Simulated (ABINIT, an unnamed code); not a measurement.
# Ag (Silver): electron-phonon coupling, part 4 of 6

Aim: phonons of metallic Ag (Silver) and how strongly they couple to the electrons.

ABINIT 10.8.3; DFT PBE, scalar-relativistic, plane waves, PseudoDojo norm-conserving pseudopotentials.

So far. Step 7 (Interpolated phonon bands): All branches are real along the path. Step 8 (Density of states): At 300 K the heat capacity has reached 98 % of the Dulong-Petit value. The relaxed cell has a = 4.148 Å (conventional setting).

**10. Coupling on the Fermi surface**

The double-delta sum over the Fermi surface is done by tetrahedra, which need no width.

Contents of eph.abi:

```
# electron-phonon driver
optdriver 7
eph_task 1
getwfk_filepath "nscfo_WFK"
getddb_filepath "all_DDB"
getdvdb_filepath "all_DVDB"
ddb_ngqpt 4 4 4
eph_intmeth 2
eph_fsewin 0.15
symdynmat 0
dipdip 0
dipquad 0
quadquad 0
ph_ngqpt 12 12 12
ph_nqshift 1
ph_qshift 0.0 0.0 0.0
ph_intmeth 1
ph_smear 3.0 meV
ph_ndivsm 8
ph_nqpath 3
ph_qpath 
    0.0 0.0 0.0
    0.5 0.0 0.5
    0.625 0.25 0.625
prtphdos 0

# basis, mesh and filling
ecut 37.0
ngkpt 32 32 32
nshiftk 1
shiftk 0.0 0.0 0.0
istwfk *1
occopt 7
tsmear 0.01
nband 16
nstep 100
diemac 1000000.0
prtebands 0
prtgsr 0

# cell and atoms
acell 3*1.0 Angstrom
rprim 
    0.0 2.07390789 2.07390789
    2.07390789 0.0 2.07390789
    2.07390789 2.07390789 0.0
ntypat 1
znucl 47
natom 1
typat 1
xred 
    0.0 0.0 0.0
pp_dirpath "./pseudo"
pseudos "Ag.upf"
```

Started as:

```bash
$ mrgdv merge all_DVDB dfpt_gammao_POT1 dfpt_qo_DS1_POT1 dfpt_qo_DS1_POT2 dfpt_qo_DS2_POT1 dfpt_qo_DS2_POT2 dfpt_qo_DS3_POT1 dfpt_qo_DS4_POT1 dfpt_qo_DS4_POT2 dfpt_qo_DS4_POT3 dfpt_qo_DS5_POT1 dfpt_qo_DS5_POT3 dfpt_qo_DS6_POT1 dfpt_qo_DS7_POT1 dfpt_qo_DS7_POT2
$ OMP_NUM_THREADS=1 mpirun -n 16 abinit eph.abi > eph.log
```

eph.abo, the main output file:

```text
[banners, grids, parts of the stress and lines that vanish by symmetry left out]
- input  file    -> eph.abi
- output file    -> eph.abo
- root for input  files -> ephi
- root for output files -> epho

 Symmetries : space group Fm -3 m (#225); Bravais cF (face-center cubic)
================================================================================
 Values of the parameters that define the memory need of the present run
     intxc =       0    ionmov =       0      iscf =       7    lmnmax =       6
     lnmax =       6     mgfft =      32  mpssoang =       3    mqgrid =    3001
     natom =       1  nloc_mem =       1    nspden =       1   nspinor =       1
    nsppol =       1      nsym =      48    n1xccc =    2501    ntypat =       1
    occopt =       7   xclevel =       2
-    mband =          16        mffmem =           1         mkmem =          57
       mpw =        1316          nfft =       32768          nkpt =         897
================================================================================
================================================================================

--------------------------------------------------------------------------------
------------- Echo of variables that govern the present computation ------------
--------------------------------------------------------------------------------
-
- outvars: echo of selected default values
-   iomode0 =  0 , fftalg0 =312 , wfoptalg0 =  0
-
- outvars: echo of global parameters not present in the input file
-  max_nthreads =    1
-
 -outvars: echo values of preprocessed input variables --------
            acell      1.8897261259E+00  1.8897261259E+00  1.8897261259E+00 Bohr
              amu      1.07868200E+02
        ddb_ngqpt        4    4    4
           dipdip           0
          dipquad           0
             ecut      3.70000000E+01 Hartree
       eph_fsewin      1.50000000E-01 Hartree
-          fftalg         312
           istwfk        1    0    0    0    0    0    0    0    0    0
                         0    0    0    0    0    0    1    0    0    0
                         0    0    0    0    0    0    0    0    0    0
                         0    0    0    0    0    0    0    0    0    0
                         0    0    0    0    0    0    0    0    0    0
                       outvar_i_n : Printing only first  50 k-points.
              ixc     -101130
              kpt      0.00000000E+00  0.00000000E+00  0.00000000E+00
                       3.12500000E-02  0.00000000E+00  0.00000000E+00
                       6.25000000E-02  0.00000000E+00  0.00000000E+00
                       9.37500000E-02  0.00000000E+00  0.00000000E+00
                       [...]
                       outvar_i_n : Printing only first  50 k-points.
         kptrlatt       32    0    0      0   32    0      0    0   32
          kptrlen      1.77359031E+02
P           mkmem          57
            natom           1
            nband          16
            ngfft          32      32      32
             nkpt         897
            nstep         100
             nsym          48
           ntypat           1
              occ      2.000000  2.000000  2.000000  2.000000  2.000000  2.000000
                       2.000000  2.000000  2.000000  1.000000  0.000000  0.000000
                       0.000000  0.000000  0.000000  0.000000
                       2.000000  2.000000  2.000000  2.000000  2.000000  2.000000
                       [...]
                       prtocc : prtvol=0, do not print more k-points.
           occopt           7
        optdriver           7
       ph_intmeth        1
        ph_ndivsm           8
         ph_ngqpt       12   12   12
        ph_nqpath           3
         ph_smear      1.10247967E-04 Hartree
        prtebands           0
           prtgsr           0
         prtphdos           0
         quadquad           0
            rprim      0.0000000000E+00  2.0739078900E+00  2.0739078900E+00
                       2.0739078900E+00  0.0000000000E+00  2.0739078900E+00
                       2.0739078900E+00  2.0739078900E+00  0.0000000000E+00
          spgroup         225
        symdynmat        0
           symrel      1  0  0   0  1  0   0  0  1      -1  0  0   0 -1  0   0  0 -1
                       0 -1  1   0 -1  0   1 -1  0       0  1 -1   0  1  0  -1  1  0
                      -1  0  0  -1  0  1  -1  1  0       1  0  0   1  0 -1   1 -1  0
                       0  1 -1   1  0 -1   0  0 -1       0 -1  1  -1  0  1   0  0  1
                       [...]
            typat      1
              wtk        0.00003    0.00024    0.00024    0.00024    0.00024    0.00024
                         0.00024    0.00024    0.00024    0.00024    0.00024    0.00024
                         0.00024    0.00024    0.00024    0.00024    0.00012    0.00018
                         0.00073    0.00073    0.00073    0.00073    0.00073    0.00073
                       [...]
                       outvars : Printing only first  50 k-points.
            znucl       47.00000

================================================================================

 chkinp: Checking input parameters for consistency.

================================================================================
== DATASET  1 ==================================================================
-   mpi_nproc: 16, omp_nthreads: 1 (-1 if OMP is not activated)

--- !DatasetInfo
iteration_state: {dtset: 1, }
dimensions: {natom: 1, nkpt: 897, mband: 16, nsppol: 1, nspinor: 1, nspden: 1, mpw: 1316, }
cutoff_energies: {ecut:  37.0, pawecutdg:  -1.0, }
electrons: {nelect:   1.90000000E+01, charge:   0.00000000E+00, occopt:   7.00000000E+00, tsmear:   1.00000000E-02, }
meta: {optdriver: 7, eph_task: 1, }
...

 mkfilename: getwfk from: nscfo_WFK

 mkfilename: getddb from: all_DDB

 mkfilename: getdvdb from: all_DVDB

- Reading GS states from WFK file: nscfo_WFK
- Reading DDB from file: all_DDB
- Reading DVDB from file: all_DVDB

  ==== Info on the Cryst% object ====
 Real(R)+Recip(G) space primitive vectors, cartesian coordinates (Bohr,Bohr^-1):
 R(1)=  0.0000000  3.9191179  3.9191179  G(1)= -0.1275797  0.1275797  0.1275797
 R(2)=  3.9191179  0.0000000  3.9191179  G(2)=  0.1275797 -0.1275797  0.1275797
 R(3)=  3.9191179  3.9191179  0.0000000  G(3)=  0.1275797  0.1275797 -0.1275797
 Unit cell volume ucvol=  1.2039127E+02 bohr^3
 Angles (23,13,12)=  6.00000000E+01  6.00000000E+01  6.00000000E+01 degrees
 Time-reversal symmetry is present
 Reduced atomic positions [iatom, xred, symbol]:
    1)    0.0000000  0.0000000  0.0000000  Ag

 DDB file with 8 blocks has been read.
- Cannot find dielectric tensor and Born effective charges in DDB file: all_DDB
 Values initialized with zeros.
- Cannot find quadrupole tensor in DDB file: all_DDB
 Values initialized with zeros.
       Homogeneous q point set in the B.Z.
 Grid q points  :       64
  1)   0.00000000E+00  0.00000000E+00  0.00000000E+00
  2)   2.50000000E-01  0.00000000E+00  0.00000000E+00
  3)   5.00000000E-01  0.00000000E+00  0.00000000E+00
  4)  -2.50000000E-01  0.00000000E+00  0.00000000E+00
  5)   0.00000000E+00  2.50000000E-01  0.00000000E+00
  6)   2.50000000E-01  2.50000000E-01  0.00000000E+00
  7)   5.00000000E-01  2.50000000E-01  0.00000000E+00
  8)  -2.50000000E-01  2.50000000E-01  0.00000000E+00
  9)   0.00000000E+00  5.00000000E-01  0.00000000E+00
 10)   2.50000000E-01  5.00000000E-01  0.00000000E+00
 11)   5.00000000E-01  5.00000000E-01  0.00000000E+00
 12)  -2.50000000E-01  5.00000000E-01  0.00000000E+00
 13)   0.00000000E+00 -2.50000000E-01  0.00000000E+00
 14)   2.50000000E-01 -2.50000000E-01  0.00000000E+00
[...]
58)   2.50000000E-01  5.00000000E-01 -2.50000000E-01
 59)   5.00000000E-01  5.00000000E-01 -2.50000000E-01
 60)  -2.50000000E-01  5.00000000E-01 -2.50000000E-01
 61)   0.00000000E+00 -2.50000000E-01 -2.50000000E-01
 62)   2.50000000E-01 -2.50000000E-01 -2.50000000E-01
 63)   5.00000000E-01 -2.50000000E-01 -2.50000000E-01
 64)  -2.50000000E-01 -2.50000000E-01 -2.50000000E-01

 The interatomic forces have been obtained

--- Pseudopotential description ------------------------------------------------
- pspini: atom type   1  psp file is ./pseudo/Ag.upf

   5.23596048E+02                                ecore*ucvol(ha*bohr**3)
--------------------------------------------------------------------------------

 Linear tetrahedron method.
 Mesh step:  10.0 (meV) with npts: 13408
 From emin: -89.9 to emax:  44.2 (eV)
 Number of k-points in the IBZ: 897
 Fermi level:   1.02437145E+01 (eV)
 Total electron DOS at Fermi level in states/eV:   2.77473692E-01
 Total number of electrons at eF:   19.0

- Writing electron DOS to file: epho_EDOS

 ==== Fermi surface info ====
 FS integration done with tetrahedron method
 Total number of k-points in the full mesh: 32768
 For spin: 1
    Number of BZ k-points close to the Fermi surface: 32768 [100.0 %]
    Maximum number of bands crossing the Fermi level: 5
    min band: 7
    Max band: 11

 q-point =    0.000000E+00    0.000000E+00    0.000000E+00
 Mode number    Frequency (Ha)  Linewidth (Ha)  Lambda(q,n)
    1        0.000000E+00    0.000000E+00    0.000000E+00
    2        0.000000E+00    0.000000E+00    0.000000E+00
    3        0.000000E+00    0.000000E+00    0.000000E+00

 q-point =    2.500000E-01    0.000000E+00    0.000000E+00
 Mode number    Frequency (Ha)  Linewidth (Ha)  Lambda(q,n)
    1        2.217186E-04    6.037231E-08    5.177394E-02
    2        2.217186E-04    6.037246E-08    5.177406E-02
    3        5.226834E-04    3.145245E-07    4.853497E-02

 q-point =    5.000000E-01    0.000000E+00    0.000000E+00
 Mode number    Frequency (Ha)  Linewidth (Ha)  Lambda(q,n)
    1        3.217125E-04    4.226271E-08    1.721469E-02
    2        3.217125E-04    4.226273E-08    1.721470E-02
    3        7.206155E-04    4.414140E-07    3.583575E-02

 q-point =    2.500000E-01    2.500000E-01    0.000000E+00
 Mode number    Frequency (Ha)  Linewidth (Ha)  Lambda(q,n)
    1        3.362899E-04    6.985220E-08    2.603935E-02
    2        3.362899E-04    6.985220E-08    2.603936E-02
    3        5.283502E-04    7.571495E-07    1.143446E-01

 q-point =    5.000000E-01    2.500000E-01    0.000000E+00
 Mode number    Frequency (Ha)  Linewidth (Ha)  Lambda(q,n)
    1        4.035369E-04    1.481810E-07    3.836222E-02
[...]
q-point =   -2.500000E-01    2.500000E-01    0.000000E+00
 Mode number    Frequency (Ha)  Linewidth (Ha)  Lambda(q,n)
[...]
3        6.229363E-04    4.535051E-07    4.926886E-02

 q-point =    5.000000E-01    5.000000E-01    0.000000E+00
 Mode number    Frequency (Ha)  Linewidth (Ha)  Lambda(q,n)
    1        4.781975E-04    1.105365E-08    2.037834E-03
    2        4.781975E-04    1.105365E-08    2.037834E-03
    3        7.091271E-04    4.129410E-07    3.461924E-02

 q-point =   -2.500000E-01    5.000000E-01    2.500000E-01
 Mode number    Frequency (Ha)  Linewidth (Ha)  Lambda(q,n)
    1        4.560585E-04    5.853385E-07    1.186434E-01
    2        5.889765E-04    4.576634E-07    5.561959E-02
    3        5.889765E-04    4.576606E-07    5.561925E-02

 lambda=   0.1328

== END DATASET(S) ==============================================================
================================================================================

 -outvars: echo values of variables after computation
            acell      1.8897261259E+00  1.8897261259E+00  1.8897261259E+00 Bohr
           etotal      0.0000000000E+00
            fcart      0.0000000000E+00  0.0000000000E+00  0.0000000000E+00
           strten      0.0000000000E+00  0.0000000000E+00  0.0000000000E+00
================================================================================
```

Read from the output:

```
electron-phonon coupling constant                   : 0.1328
density of states at the Fermi level                : 0.2775 states/eV/cell
logarithmic mean frequency weighted by the coupling : 146.1 K
```

Couplings of single modes at the solved wavevectors; frequencies and widths converted from Hartree. Mode couplings:

```
 q (fractions)  mode  frequency (cm⁻¹)   lambda  linewidth (GHz)
      0.25 0 0     1              48.7   0.0518              0.4
      0.25 0 0     2              48.7   0.0518              0.4
      0.25 0 0     3             114.7   0.0485             2.07
       0.5 0 0     1              70.6   0.0172             0.28
       0.5 0 0     2              70.6   0.0172             0.28
       0.5 0 0     3             158.2   0.0358              2.9
   0.25 0.25 0     1              73.8    0.026             0.46
   0.25 0.25 0     2              73.8    0.026             0.46
   0.25 0.25 0     3               116   0.1143             4.98
    0.5 0.25 0     1              88.6   0.0384             0.97
    0.5 0.25 0     2             102.4   0.0693             2.36
    0.5 0.25 0     3             145.7   0.0332             2.29
  -0.25 0.25 0     1              69.3  1.00e-4                0
  -0.25 0.25 0     2             103.7   0.0443             1.54
  -0.25 0.25 0     3             136.7   0.0493             2.98
     0.5 0.5 0     1               105    0.002             0.07
     0.5 0.5 0     2               105    0.002             0.07
     0.5 0.5 0     3             155.6   0.0346             2.72
-0.25 0.5 0.25     1             100.1   0.1186             3.85
-0.25 0.5 0.25     2             129.3   0.0556             3.01
-0.25 0.5 0.25     3             129.3   0.0556             3.01
```

ω_log is not in the output file: it is worked out here from the mode couplings with the weights of the stars. The run also writes an interpolated α²F; it is smeared by 3 meV, which distorts soft spectra, and is not used here.

λ sums to 0.13 on the q mesh, where the acoustic modes at Γ count as zero; the strongest single coupling, 0.12, is that of mode 1 at q = (-0.25 0.5 0.25) (the Gaussian sums give totals of 0.15 and 0.14).

(Part 4 of 6 ends here.)

[Host names and launcher messages were left out of these logs when they were recorded.]

[Logs are printed without paths, hosts, clocks, repeated set-up lines and the standing remarks that a program may print on its own settings, such as how far it seeks lower states.]

[Hosts, paths, dates, database ids (printed as entryN), source tags and the programs' standing remarks are cut or masked in the printed files.]
